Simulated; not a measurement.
# Optical response of KS3Br (model structure), part 3 of 3

Aim: the dielectric function of KS3Br (model structure), and the optical constants that follow from it. The structure is a model built here, which may or may not match a known phase. It was built so: All I replaced by Br and O replaced by S in the R3m structure of KIO3.

DFT, PBE, plane-wave PAW, default files, scalar-relativistic, independent-particle optical response without local fields.

So far, electronic dielectric constant ε∞, mean over x, y and z (by symmetry where fewer were run): step 4 (spectrum) 4.74.

### Step 5. Static response with local fields

Perturbation theory gives the static response with local fields and the functional's kernel, and it needs no empty bands.

This step: DFT, PBE, plane-wave PAW, default files, scalar-relativistic, static field response by perturbation theory with local fields.

The input, input.yaml:

```yaml
crystal:
  lattice:
    - [3.7872630962, 2.1865773681, 3.3822926211]
    - [-3.7872630962, 2.1865773681, 3.3822926211]
    - [0.0, -4.3731547362, 3.3822926211]
  atoms:
    - { symbol: Br, position: [0.3700163366, 0.3700163366, 0.3700163366] }
    - { symbol: K, position: [0.0584057016, 0.0584057016, 0.0584057016] }
    - { symbol: S, position: [-0.0539270518, 0.6652025068, 0.6652025068] }
    - { symbol: S, position: [0.6652025068, 0.6652025068, -0.0539270518] }
    - { symbol: S, position: [0.6652025068, -0.0539270518, 0.6652025068] }
kpoints:
  mp_grid: { grid: [4, 4, 4] }
scf:
  occupations: { method: fixed }
hamiltonian:
  xc: pbe
  pseudopotentials: { kind: paw }
dielectric: {}
```

Run with:

```sh
$ dft run input.yaml --threads 2 --pin off --max-ram 5120MiB --backend cpu --events-out ev --progress --plain --runs-dir out
```

Numbers of over 12 decimals in the logs are rounded to 6 here.

What it wrote:

```text
[...]
Crystal: 5 atoms, lattice volume = 168.056 Å³
Basis set: ecut = 420 eV, 3299 PW (Γ), exchange–correlation on 80×80×80 points (8 copies of the dense FFT grid, shifted against one another)
Bands: 22, of which v1, the nominal top of the filled ones, is band 17 counted from 1 (16 counted from 0)
Symmetry: 6 space group operations
k-points: 24 of 64 (irreducible under 2 space group operations, time reversal used)
[...]
SCF iter   1: F=—  HF=-7028.607599 eV  |F-HF|=—  |Δ(HF+E_count)|=         —  Δρ=4.52e-3  dr2=3.93e-2  ethr=1.77e-3  ⟨swp⟩=5.0  Hψ=2363  notcnv=0  defer=61
[...]
SCF iter   9: F=-7028.595540 eV  HF=-7028.595540 eV  |F-HF|=9.09e-12  |Δ(HF+E_count)|=  1.86e-10  Δρ=5.53e-8  dr2=7.78e-12  ethr=1.00e-12  ⟨swp⟩=11.3  Hψ=2499  notcnv=0
SCF 1 converged in 9 iterations: F = -7028.595540 eV  dr2 = 7.78e-12
[...]
DFPT response loops at Γ: preconditioner auto → Resta (q_TF=auto, 2.090 Å⁻¹)  ε∞=6.3 (no band partly filled); β = 1.00, the filter's whole step (`scf.mixing.beta` (0.50) is not read by the response loops at its default; to damp them type it under 1.00, their step now; it binds the ground state too); Broyden in place of MSR1
── the response to a field inside a basis, on 4×4×4 k-points: an SCF that follows is theirs, and a resumed run solves both again ──
Bands: 18, of which v1, the nominal top of the filled ones, is band 17 counted from 1 (16 counted from 0)
k-points: 10 of 64 (time reversal used)
[...]
Eigensolver: Dense (10 Hₖ)
SCF iter   1: F=—  HF=-7028.590694 eV  |F-HF|=—  |Δ(HF+E_count)|=         —  Δρ=6.76e-5  dr2=1.39e-6  ethr=1.00e-1
[...]
SCF iter   3: F=-7028.590699 eV  HF=-7028.590699 eV  |F-HF|=3.36e-9  |Δ(HF+E_count)|=   1.41e-6  Δρ=1.28e-6  dr2=2.12e-9  ethr=1.23e-9
SCF 1 converged in 3 iterations: F = -7028.590699 eV  dr2 = 2.12e-9
[...]
SCF converged after 9 iterations
Free energy (F): -7028.595540 eV
[...]
Internal energy: -7028.595540 eV  (E = F + TS)
E sigma→0 (E₀):  -7028.595540 eV
Fermi energy:    1.794535 eV
[...]
--- Band table (eV; the first three rows and the last of 24) ---
  k-point 0: bands = [... 13 lower, 0.8529, 0.9195, 1.2201, 1.2201, 3.3215, 4.7457, 4.7457, 5.8993, ... 1 higher]
  k-point 1: bands = [... 13 lower, 0.8217, 0.9330, 1.2559, 1.4388, 3.3257, 4.3576, 4.7808, 6.5571, ... 1 higher]
  k-point 2: bands = [... 13 lower, 0.7722, 0.9948, 1.2509, 1.6444, 3.3143, 4.1387, 4.8495, 7.0272, ... 1 higher]
  k-point 23: bands = [... 13 lower, 0.8575, 0.8575, 1.7945, 1.7945, 3.6271, 4.3450, 4.3450, 7.0650, ... 1 higher]
--- Dielectric response (ions clamped): 3 representative field directions + reference, inside a basis on a mesh of 64 k-points (Σ response iterations 18) ---
  ε∞ (high-frequency dielectric tensor):
        4.562753     0.000000     0.000000
        0.000000     4.562753     0.000000
        0.000000    -0.000000     2.690800
  Born effective charges Z* (e; rows j = field, columns β = displacement):
    site 0:
        -2.21528    0.00000   -0.00000
        -0.00000   -2.21528   -0.00000
        -0.00000   -0.00000   -0.97658
    site 1:
         1.20764   -0.00000    0.00000
        -0.00000    1.20764    0.00000
         0.00000   -0.00000    1.42450
    site 2:
         1.00361    1.15655   -0.35582
         1.15655   -0.33185   -0.20543
        -0.19671   -0.11357   -0.14931
    site 3:
        -0.99959    0.00000   -0.00000
         0.00000    1.67134    0.41087
        -0.00000    0.22714   -0.14931
    site 4:
         1.00361   -1.15655    0.35582
        -1.15655   -0.33185   -0.20543
         0.19671   -0.11357   -0.14931
  Z* charge neutrality: 2.616e-3 e pre-enforcement
  solved inside a basis spanned on kpoints, on 4×4×4 k-points, its susceptibility summed on 8×8×8: ε∞ is read to err by 1.2e-2, Z* by 1.1e-2 e (field_mesh: kpoints solves on kpoints); Z* is corrected for what the basis lacks
```

Run time: 45 s. Hardware: 2 threads of Arm Neoverse V1, shared host; peak memory 0.73 GiB.

Read-outs, printed or worked out from the files:

```
electronic dielectric constant ε∞, mean over x, y and z (by symmetry where fewer were run) : 3.939
```

ε∞ with local fields:

```
4.56 0.00 0.00
0.00 4.56 0.00
0.00 0.00 2.69
```

Diagonal elements. Born, by row:

| atom | Z*xx (e) | Z*yy (e) | Z*zz (e) |
| --- | --- | --- | --- |
| Br1 | -2.215 | -2.215 | -0.977 |
| K2 | 1.208 | 1.208 | 1.425 |
| S3 | 1.004 | -0.332 | -0.149 |
| S4 | -1 | 1.671 | -0.149 |
| S5 | 1.004 | -0.332 | -0.149 |

The principal values of the ε∞ with local fields are 2.69, 4.56 and 4.56.

### Step 6. Outcome

```
gap on the path                                                                                                                                     : 1.52 eV
least direct gap on the path                                                                                                                        : 1.67 eV
electronic dielectric constant ε∞, mean over x, y and z (by symmetry where fewer were run) (independent particles)                                  : 4.74
absorption onset, first axis (α over 10⁴ cm⁻¹, or the direct gap if that lies higher)                                                               : 1.71 eV
main peak of Im epsilon, first axis                                                                                                                 : 5.62 eV
centre of weight of the strongest loss peak in the window, first axis                                                                               : 22.2 eV
photocurrent from vertical transitions in a film 500 nm thick on a perfect mirror (two passes), AM1.5G, no front reflection, all carriers collected : 21.9 mA/cm²
electronic dielectric constant ε∞, mean over x, y and z (by symmetry where fewer were run) (static response with local fields)                      : 3.94
```

What this shows: At this level (PBE, independent particles) KS3Br has a mean ε∞ = 4.74 (3.94 with local fields) and n = 2.41 at 1550 nm (E ∥ x); absorption sets in near 1.7 eV, and Im ε peaks at 5.6 eV (E ∥ x). The cell grew by 16.1 % in volume. The gap is indirect (1.52 eV), so absorption without phonons can begin only at the direct gap of 1.67 eV. The absorption coefficient passes 10⁴ cm⁻¹ at 1.71 eV, inside the visible range. The strongest loss structure up to 26 eV has its centre of weight at 22.2 eV; a free-electron gas of the 28.3 electrons in the f-sum would put its plasmon at 15.2 eV. Distinct maxima of Im ε, read by a parabola through the highest points, lie at 3.51 eV (10), 5.62 eV (12), 6.67 eV (6.0) and 7.79 eV (7.9) for E ∥ x or y. The f-sum over the summed bands holds 28.3 of the cell's 34 electrons outside the frozen cores, 12 of which lie in bands more than 12 eV below the Fermi level, whose transitions come at higher energies. Up to 26 eV the strength has a mean oscillator energy of 7.0 eV, close to the main peak. Through 1 µm of it, D65 light comes out yellow-green (x = 0.399, y = 0.551; 19 % transmitted). A larger true gap would move the edge to shorter wavelengths and change the colour. In the base spectrum excitons and phonon-assisted transitions are missing, and so are local fields; PBE gaps are as a rule too small, which pulls the onset down and ε∞ up. In the base run ε includes the program's bounded estimate of what the bands above those summed add. The cell grew by 16 % in the relaxation, which can come from the guessed start or, where layers or molecules are weakly bound, from the missing dispersion term; a larger cell lowers ε.

[Logs are printed without paths, hosts, clocks, repeated set-up lines and the standing remarks that a program may print on its own settings, such as how far it seeks lower states.]

[Hosts, paths, dates, database ids (printed as entryN), source tags and the programs' standing remarks are cut or masked in the printed files.]
